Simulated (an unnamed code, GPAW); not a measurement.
# SnSeO (model structure) sheet: optical absorption, part 2 of 2

A sheet has no bulk dielectric constant, so the results for SnSeO (model structure) are given per area. The structure is a model built here, which may or may not match a known phase. The cell is first relaxed with the unnamed code.

GPAW 26.7.0; DFT, revPBE, plane-wave PAW (GPAW data sets), scalar-relativistic, RPA, optical limit.

So far: The starting structure; Relaxation.

## (3) Ground state

First the ground state: is it a metal or has it a gap?

This step: DFT, revPBE, plane-wave PAW (GPAW data sets), scalar-relativistic, ground state (GPAW 26.7.0).

The cell differs from the one that the last finished run ended in (c 29.285 → 19.035 Å).

gs.py

```python
from ase import Atoms
from ase.dft.bandgap import bandgap
from gpaw import GPAW, PW, FermiDirac

atoms = Atoms(['Sn', 'Se', 'O'],
              cell=[[3.569701255028, 0.000000003059, 0.000000000000],
                    [-1.784850630163, 3.091451969246, 0.000000000000],
                    [0.000000000000, 0.000000000000, 19.035220800000]],
              scaled_positions=[[0.333333333333, 0.666666666667, 0.479724673700],
                                [1.000000000000, 0.000000000000, 0.568494436200],
                                [0.666666666667, 0.333333333333, 0.431505563800]],
              pbc=[True, True, False])
atoms.calc = GPAW(mode=PW(500), xc='revPBE', kpts={'size': (7, 7, 1), 'gamma': True},
                  occupations=FermiDirac(0.05), maxiter=150, txt='gs.txt')
print('energy (eV)', atoms.get_potential_energy())
print('Fermi level (eV)', atoms.calc.get_fermi_level())
print('valence electrons', atoms.calc.get_number_of_electrons())
print('gap (eV)', bandgap(atoms.calc, output=None)[0])
print('direct gap (eV)', bandgap(atoms.calc, direct=True, output=None)[0])
atoms.calc.write('gs.gpw')
```

Command:

```
OMP_NUM_THREADS=1 python gs.py
```

Numbers of over 12 decimals in the logs are rounded to 6 here.

The log of the run:

```text
__  _  _
 | _ |_)|_||  |
 |__||  | ||/\| - 26.7.0

Versions:
  Python: 3.12.14
  ASE:    3.29.0
  Numpy:  2.5.5
  Scipy:  1.18.1
  Libxc:  7.0.0

Input parameters:
  mode=PW(ecut=500.0),
  kpts=MonkhorstPack(size=(7, 7, 1), gamma=True),
  maxiter=150,
  occupations=Occupations(name='fermi-dirac', width=0.05, fixmagmom=False),
  xc=XC(name='revPBE')

Diagonalizing LCAO Hamiltonian
Converting LCAO to pw mode

                Se
         Sn

             O

Atoms  # Å, Bohr magnetons
|   | symbol |         x |        y |         z |    initial magnetic moments |
| 0 |     Sn | -0.000000 | 2.060968 |  9.131665 | ( 0.0000,  0.0000,  0.0000) |
| 1 |     Se |  3.569701 | 0.000000 | 10.821417 | ( 0.0000,  0.0000,  0.0000) |
| 2 |      O |  1.784851 | 1.030484 |  8.213804 | ( 0.0000,  0.0000,  0.0000) |

Unit cell  # Å
| periodic |         x |        y |         z |   lengths |     angles |
|      yes |  3.569701 | 0.000000 |  0.000000 |  3.569701 |  90.000000 |
|      yes | -1.784851 | 3.091452 |  0.000000 |  3.569701 |  90.000000 |
|       no |  0.000000 | 0.000000 | 19.035221 | 19.035221 | 120.000000 |

Number of symmetries: 6
Symmetry operations  # r_c * U_cc + t_c -> r_c
|   | kind |            matrix            |
| 0 |  σ   |  1, 1, 0,  0,-1, 0,  0, 0, 1 |
| 1 |  E   |  1, 0, 0,  0, 1, 0,  0, 0, 1 |
| 2 |  C3  |  0, 1, 0, -1,-1, 0,  0, 0, 1 |
| 3 |  σ   |  0,-1, 0, -1, 0, 0,  0, 0, 1 |
| 4 |  σ   | -1, 0, 0,  1, 1, 0,  0, 0, 1 |
| 5 |  C3  | -1,-1, 0,  1, 0, 0,  0, 0, 1 |

BZ-sampling:
  Number of BZ points: 49
  Number of IBZ points: 8

  Monkhorst-Pack size: [7, 7, 1]
  Monkhorst-Pack shift: [0, 0, 0]

K-points  # in reciprocal-cell coordinates
|   |                                coordinates |     weight |
| 0 | (  0.00000000,   0.00000000,   0.00000000) | 0.02040816 |
| 1 | (  0.14285714,   0.00000000,   0.00000000) | 0.12244898 |
| 2 | (  0.28571429,  -0.14285714,   0.00000000) | 0.12244898 |
| 3 | (  0.28571429,   0.00000000,   0.00000000) | 0.12244898 |
| 4 | (  0.42857143,  -0.14285714,   0.00000000) | 0.24489796 |
| 5 | (  0.42857143,   0.00000000,   0.00000000) | 0.12244898 |
| 6 | (  0.42857143,   0.28571429,   0.00000000) | 0.12244898 |
| 7 | (  0.42857143,   0.42857143,   0.00000000) | 0.12244898 |

Plane wave coefficients: 5421
Cutoff: 500.0 eV

Spin-components: 1 (collinear spins)
Bands:           17
Projectors:      16
Spin-degeneracy: 2
Datatype:        complex128

Parallelization:
  kpt:    1
  domain: 1
  band:   1

Density:
  Valence electrons: 26.0
  Components: 1
  Grid points: [ 20  20 100]
  Charge: 0.0  # |e|

Potential:
  Grid points: [ 20  20 100]

species:
  Sn:
    name:    Tin
    id:
    Z:       50.0
    valence: 14
    core:    36
    charge:  0.0  # [|e|]
    compensation charges:
      type: gauss
      rc: 0.38  # [Å]
      lmax: 2
    cutoffs:
      filter: 2.23  # [Å]
      core: 2.35  # [Å]
    projectors
    | kind |    occ | energy [eV] | rcut [Å] |
    |   5s |  2.000 |     -10.469 |    1.201 |
    |   5p |  2.000 |      -3.642 |    1.270 |
    |   4d | 10.000 |     -25.826 |    1.185 |
    |    s |        |      16.742 |    1.201 |
    |    p |        |      23.569 |    1.270 |
    |    d |        |       1.385 |    1.185 |

    Using partial waves for Sn as LCAO basis

  Se:
    name:    Selenium
    id:
    Z:       34.0
    valence: 6
    core:    28
    charge:  0.0  # [|e|]
    compensation charges:
      type: gauss
      rc: 0.27  # [Å]
      lmax: 2
    cutoffs:
      filter: 1.77  # [Å]
      core: 2.67  # [Å]
    projectors
    | kind |    occ | energy [eV] | rcut [Å] |
    |   4s |  2.000 |     -17.218 |    0.847 |
    |   4p |  4.000 |      -6.473 |    1.005 |
    |    s |        |       9.994 |    0.847 |
    |    p |        |      20.738 |    1.005 |
    |    d |        |       0.000 |    0.847 |

    Using partial waves for Se as LCAO basis

  O:
    name:    Oxygen
    id:
    Z:       8.0
    valence: 6
    core:    2
    charge:  0.0  # [|e|]
    compensation charges:
      type: gauss
      rc: 0.21  # [Å]
      lmax: 2
    cutoffs:
      filter: 1.17  # [Å]
      core: 0.83  # [Å]
    projectors
    | kind |    occ | energy [eV] | rcut [Å] |
    |   2s |  2.000 |     -23.998 |    0.688 |
    |   2p |  4.000 |      -8.969 |    0.598 |
    |    s |        |       3.214 |    0.688 |
    |    p |        |      18.243 |    0.598 |
    |    d |        |       0.000 |    0.619 |

    Using partial waves for O as LCAO basis

Reference energy: -236167.668770  # eV

eigensolver:
  PPCG
  Converge bands: occupied
  niter=2

density mixing:
  MSR1-Mixer
  Pratt-step length: 0.05
  Maximum mixing coefficient: 0.75
  Old densities: 10
  SVD Regularization: 0.005
  Good broyden scale: 1.0
  Trust region scale: 1.0
  Backstep threshold: 4.0
  History deletion threshold: 6.0
  Fourier metric: weight=20.0, sigma=0.015

occupation numbers:
  Fermi-Dirac:
    width: 0.0500  # eV

poisson solver:
  ecut: 4000.0  # eV

xc functional:
  name: revPBE with 2 nearest neighbor stencil

convergence criteria:
- Maximum [total energy] change in last 3 cyles: 0.0005 eV / valence electron
- Maximum integral of absolute [dens]ity change: 0.0001 electrons / valence electron
- Maximum integral of absolute [eigenst]ate change: 4e-08 eV^2 / valence electron
maximum number of iterations: 150

SCF iterations
|iter     |      energy | eigst |  dens |
|iter:   1||  -15.059009 | +0.22 |       |
|iter:   2||  -14.538125 | -1.40 | -1.00 |
|iter:   3||  -13.431550 | -0.93 | -1.05 |
|iter:   4||  -13.419491 | -2.30 | -1.48 |
|iter:   5||  -13.458054 | -1.95 | -1.70 |
|iter:   6||  -13.411942 | -2.41 | -1.80 |
|iter:   7||  -13.412433 | -4.14 | -2.58 |
|iter:   8||  -13.412486c| -5.18 | -3.18 |
|iter:   9||  -13.412493c| -5.90 | -3.65 |
|iter:  10||  -13.412495c| -6.86 | -4.37c|
|iter:  11||  -13.412495c| -7.62c| -4.90c|

Converged in 11 steps
Energy contributions relative to reference atoms: (reference = -236167.668770)

Energy contributions:
  Kinetic:          21.038791
  Coulomb:         -19.051510
  Zero:             -0.098344
  External:          0.000000
  Xc:              -15.299569
  Entropy:          -0.003725
  Spinorbit:         0.000000
  ----------------------------
  Free energy:     -13.414357
  Extrapolated:    -13.412495

dipole moment: (-9.469138, -9.696060, 0.030591)  # |e|*Ang

Fermi level: -2.210
Eigenvalues  # (at kpt = [0.000, 0.000, 0.000])
| band index |      eig [eV] | occ [0-2] |
|          0 |       -24.220 |     2.000 |
|        ... |               |           |
|          6 |       -15.853 |     2.000 |
|          7 |        -8.339 |     2.000 |
|          8 |        -5.486 |     2.000 |
|          9 |        -5.486 |     2.000 |
|         10 |        -4.370 |     2.000 |
|         11 |        -2.381 |     1.937 |
|         12 |        -2.218 |     1.084 |
|         13 |        -2.218 |     1.084 |
|         14 |         1.555 |     0.000 |
|         15 |         2.669 |     0.000 |
|         16 |         2.848 |     0.000 |

No gap
No difference between direct/indirect transitions
vacuum-level: 3.167  # V

--- standard output ---
energy (eV) -13.412495
Fermi level (eV) -2.209780
valence electrons 26.0
gap (eV) 0.0
direct gap (eV) 0.0
```

Numbers from this step:

```
energy       : -13.41 eV
Fermi energy : -2.210 eV
electrons    : 26
```

There are states at the Fermi level within the smearing, so the occupations stay smeared and the carriers get a Drude term.

## (4) Bands for the response

At the fixed density, many empty bands are solved on the mesh of the response, since the spectrum sums over them.

This step: DFT, revPBE, plane-wave PAW (GPAW data sets), scalar-relativistic, bands at fixed density (GPAW 26.7.0).

nscf.py

```python
from ase.dft.bandgap import bandgap
from gpaw import GPAW, FermiDirac

calc = GPAW('gs.gpw').fixed_density(kpts={'size': (30, 30, 1), 'gamma': True}, nbands=55, convergence={'bands': 49},
                                    occupations=FermiDirac(0.05), txt='nscf.txt')
print('gap (eV)', bandgap(calc, output=None)[0])
print('direct gap (eV)', bandgap(calc, direct=True, output=None)[0])
print('top band over the Fermi level (eV)', min(calc.get_eigenvalues(kpt=k)[48] for k in range(len(calc.get_ibz_k_points()))) - calc.get_fermi_level())
calc.write('full.gpw', mode='all')
```

Command:

```
OMP_NUM_THREADS=1 python nscf.py
```

The log of the run:

```text
Diagonalizing LCAO Hamiltonian
Converting LCAO to pw mode
convergence criteria:
- Maximum integral of absolute [eigenst]ate change: 4e-08 eV^2 / valence electron
maximum number of iterations: 150

SCF iterations
|iter     |      energy | eigst |  dens |
|iter:   1||             | +3.55 |       |
|iter:   2||             | +2.14 |       |
|iter:   3||             | +1.22 |       |
|iter:   4||             | +0.10 |       |
|iter:   5||             | -0.90 |       |
|iter:   6||             | -1.75 |       |
|iter:   7||             | -2.51 |       |
|iter:   8||             | -3.23 |       |
|iter:   9||             | -3.89 |       |
|iter:  10||             | -4.51 |       |
|iter:  11||             | -5.10 |       |
|iter:  12||             | -5.71 |       |
|iter:  13||             | -6.28 |       |
|iter:  14||             | -6.84 |       |
|iter:  15||             | -7.37 |       |
|iter:  16||             | -7.86c|       |
SCF steps: 16
  __  _  _
 | _ |_)|_||  |
 |__||  | ||/\| - 26.7.0

Versions:
  Python: 3.12.14
  ASE:    3.29.0
  Numpy:  2.5.5
  Scipy:  1.18.1
  Libxc:  7.0.0

Input parameters:
  mode=PW(ecut=500.0),
  convergence={'bands': 49},
  gpts=array([ 20,  20, 100]),
  kpts=MonkhorstPack(size=(30, 30, 1), gamma=True),
  maxiter=150,
  nbands=55,
  occupations=Occupations(name='fermi-dirac', width=0.05, fixmagmom=False),
  parallel={},
  xc=XC(name='revPBE')

--- standard output ---
gap (eV) 0.0
direct gap (eV) 0.0
top band over the Fermi level (eV) 18.900917
```

## (5) Dielectric function, RPA

Transitions between filled and empty bands, summed over the zone, give the optical response, so mesh, band count and broadening shape it.

The induced potential is part of this response.

This step: DFT, revPBE, plane-wave PAW (GPAW data sets), scalar-relativistic, RPA, optical limit (GPAW 26.7.0).

df.py

```python
from gpaw.response.df import DielectricFunction

df = DielectricFunction('full.gpw', frequencies={'type': 'nonlinear', 'domega0': 0.03, 'omega2': 8},
                        ecut=50,
                        eta=0.05,
                        nbands=49,
                        truncation='2D',
                        rate=0.03,
                        txt='df.txt')
for direction in ['x', 'z']:
    df.get_polarizability(xc='RPA', direction=direction, filename=f'df_{direction}.csv')
```

Command:

```
OMP_NUM_THREADS=1 python df.py
```

The log of the run:

```text
Using integrator: PointIntegrator
NonLinearFrequencyDescriptor(from 0.000 to 43.235 eV, 446 points)
Nonperiodic BCs:  [False False  True]
Using integrator: PointIntegrator
NonLinearFrequencyDescriptor(from 0.000 to 43.235 eV, 446 points)
Nonperiodic BCs:  [False False  True]
Using integrator: PointIntegrator

Calculating chi0 body with:
    Ground state adapter containing:
    Number of spins: 1
    Number of kpoints: 900
    Number of irreducible kpoints: 91
    Number of completely occupied states: 11
    Number of partially occupied states: 14

    Linear response parametrization:
    q_c: [0.0, 0.0, 0.0]
    Number of frequency points: 446
    Planewave cutoff: 50.0
    Number of bands: 49
    Number of planewaves: 165
    Broadening (eta): 0.05

Integrating chi0 body.

Symmetries of q_c:
    Direct symmetries (Uq -> q): 6
    Indirect symmetries (TUq -> q): 6
In total 12 allowed symmetries.

91 groups of equivalent kpoints. 89.888889% reduction.

Integral kind: spectral function

Calculating chi0 optical extensions with:
    Ground state adapter containing:
    Number of spins: 1
    Number of kpoints: 900
    Number of irreducible kpoints: 91
    Number of completely occupied states: 11
    Number of partially occupied states: 14

    Linear response parametrization:
    Number of frequency points: 446
    Planewave cutoff: 50.0
    Number of bands: 49
    Number of planewaves: 165
    Broadening (eta): 0.05
Integrating chi0 head and wings.

Symmetries of q_c:
    Direct symmetries (Uq -> q): 6
    Indirect symmetries (TUq -> q): 6
In total 12 allowed symmetries.

91 groups of equivalent kpoints. 89.888889% reduction.

Integral kind: spectral function wings

Calculating drude chi0 with:
    Number of frequency points:446
    Plasma frequency decay rate: 0.03 eV

    Ground state adapter containing:
    Number of spins: 1
    Number of kpoints: 900
    Number of irreducible kpoints: 91
    Number of completely occupied states: 11
    Number of partially occupied states: 14

Symmetries of q_c:
    Direct symmetries (Uq -> q): 6
    Indirect symmetries (TUq -> q): 6
In total 12 allowed symmetries.

91 groups of equivalent kpoints. 89.888889% reduction.

Integral kind: intraband
Plasma frequency:
[[0.57-0.j 0.  +0.j 0.  -0.j]
 [0.  +0.j 0.57-0.j 0.  +0.j]
 [0.  -0.j 0.  +0.j 0.01+0.j]]
```

Some rows of df_x.csv (energy; Re and Im without local fields; Re and Im with them):

```text
0.000000, 569.712035, -0.000000, 569.300307, -0.000000
0.460735, -1.503233, 3.942581, -1.846903, 3.957239
0.943989, 1.575444, 0.799246, 1.189359, 0.798278
1.451455, 3.447870, 0.551476, 2.902334, 0.510064
1.984998, 2.515746, 1.294701, 2.232241, 1.172803
2.546682, 3.479674, 1.606004, 3.099224, 1.259041
3.138794, 2.703438, 1.793081, 2.641370, 1.728163
3.763875, 4.752278, 2.064989, 4.172398, 1.834975
4.424758, 2.180065, 6.717307, 2.224968, 5.851673
5.124608, -1.256743, 6.402440, -0.497405, 5.961435
5.866977, -0.043690, 3.654724, -0.078956, 3.061558
6.655862, -1.681014, 3.121300, -1.223913, 3.229197
7.495775, -1.117633, 2.226215, -0.978859, 2.090721
8.391833, -0.665267, 1.485350, -0.730808, 1.198726
9.349861, -1.025595, 1.246649, -0.949877, 1.141904
10.376517, -0.676896, 1.332171, -0.459947, 1.123853
11.479449, -0.988569, 0.704104, -0.860650, 0.710696
12.667487, -0.782576, 0.508512, -0.712711, 0.475965
13.950874, -0.827924, 0.499840, -0.569160, 0.570409
```

The absorbance of the free sheet, E ∥ x has structure finer than the step of the table below, so its rows give means over 0.5 eV, whole bins alone (the curve runs from 0.305 to 15.0 eV). Peaks (eV: height): 4.33: 14.4, 5.08: 16.4, 6.44: 14.2, 8.03: 8.68, 8.70: 8.30, 10.66: 9.40.

Sum at mesh points, not converged in k. The absorbance of the free sheet, E ∥ x by photon energy; means over each step:

photon energy (eV), absorbance of the free sheet, E ∥ x (%) and a bar:
```
      1.0        0.5 
      1.5        0.8 #
      2.0        1.5 ##
      2.5        1.9 ###
      3.0        3.0 ######
      3.5        2.8 #####
      4.0        7.1 ###############
      4.5       12.8 ###########################
      5.0       14.0 ##############################
      5.5       10.2 ######################
      6.0       10.0 #####################
      6.5       12.3 ##########################
      7.0       10.1 #####################
      7.5        8.6 ##################
      8.0        7.8 ################
      8.5        7.1 ###############
      9.0        7.7 ################
      9.5        6.0 ############
     10.0        6.0 ############
     10.5        8.1 #################
     11.0        6.0 ############
     11.5        4.8 ##########
     12.0        5.2 ##########
     12.5        4.2 ########
     13.0        4.1 ########
     13.5        4.3 ########
     14.0        4.3 ########
     14.5        3.8 #######
```

The Im polarisability per area has structure finer than the step of the table below, so its rows give means over 0.5 eV, whole bins alone (the curve runs from 0.305 to 15.0 eV). Peaks (eV: height): E ∥ x 1.77: 1.86, 3.02: 1.82, 4.33: 6.14, 5.08: 6.14, 6.44: 4.07; E ∥ z 10.81: 0.132, 14.31: 0.280.

Sum at mesh points, not converged in k. Table of Im polarisability per area by photon energy; means over each step:

```tsv
photon energy (eV)	E ∥ x (Å)	E ∥ z (Å)
1.0	0.869	6.9e-4
1.5	0.825	7.6e-4
2.0	1.20	0.00276
2.5	1.20	0.0111
3.0	1.62	0.0221
3.5	1.27	0.0150
4.0	3.02	0.0122
4.5	5.17	0.0114
5.0	5.15	0.0143
5.5	3.29	0.0269
6.0	2.91	0.0417
6.5	3.43	0.0331
7.0	2.52	0.0413
7.5	1.97	0.0545
8.0	1.65	0.0641
8.5	1.41	0.0950
9.0	1.46	0.0972
9.5	1.07	0.0912
10.0	1.00	0.109
10.5	1.33	0.123
11.0	0.919	0.127
11.5	0.697	0.115
12.0	0.721	0.117
12.5	0.549	0.102
13.0	0.518	0.156
13.5	0.526	0.181
14.0	0.508	0.222
14.5	0.425	0.254
```

## (6) What came out

**Reading.** At this level (revPBE, RPA) the SnSeO sheet is metallic or nearly so and absorbs 0.9 % of green light at normal incidence. The carriers' damping of 0.03 eV is typed, not computed; it shapes the response at the lowest energies. Spin-orbit coupling is left out although heavy atoms are present. GPAW gives the polarisability directly, with the Coulomb interaction cut off across the sheet. In this version of GPAW the matrix elements of the optical limit are incomplete, which can lower ε − 1 by up to a tenth where first-row anions or d states rule, and shift it by more in d metals. GPAW's carrier term has the form −ωp²/(ω + i·rate)², which damps like twice the rate and fails at low energy, so the curves leave the lowest energies out. The sum runs over mesh points 0.07 Å⁻¹ apart with no interpolation, so peaks are partly noise of the mesh, and the Drude plasma energy, a sum over the Fermi surface, isn't converged.

[Machine, clock and banner lines and Python warnings are left out of the logs.]

[Logs are printed without paths, hosts, clocks, repeated set-up lines and the standing remarks that a program may print on its own settings, such as how far it seeks lower states.]

[Hosts, paths, dates, database ids (printed as entryN), source tags and the programs' standing remarks are cut or masked in the printed files.]
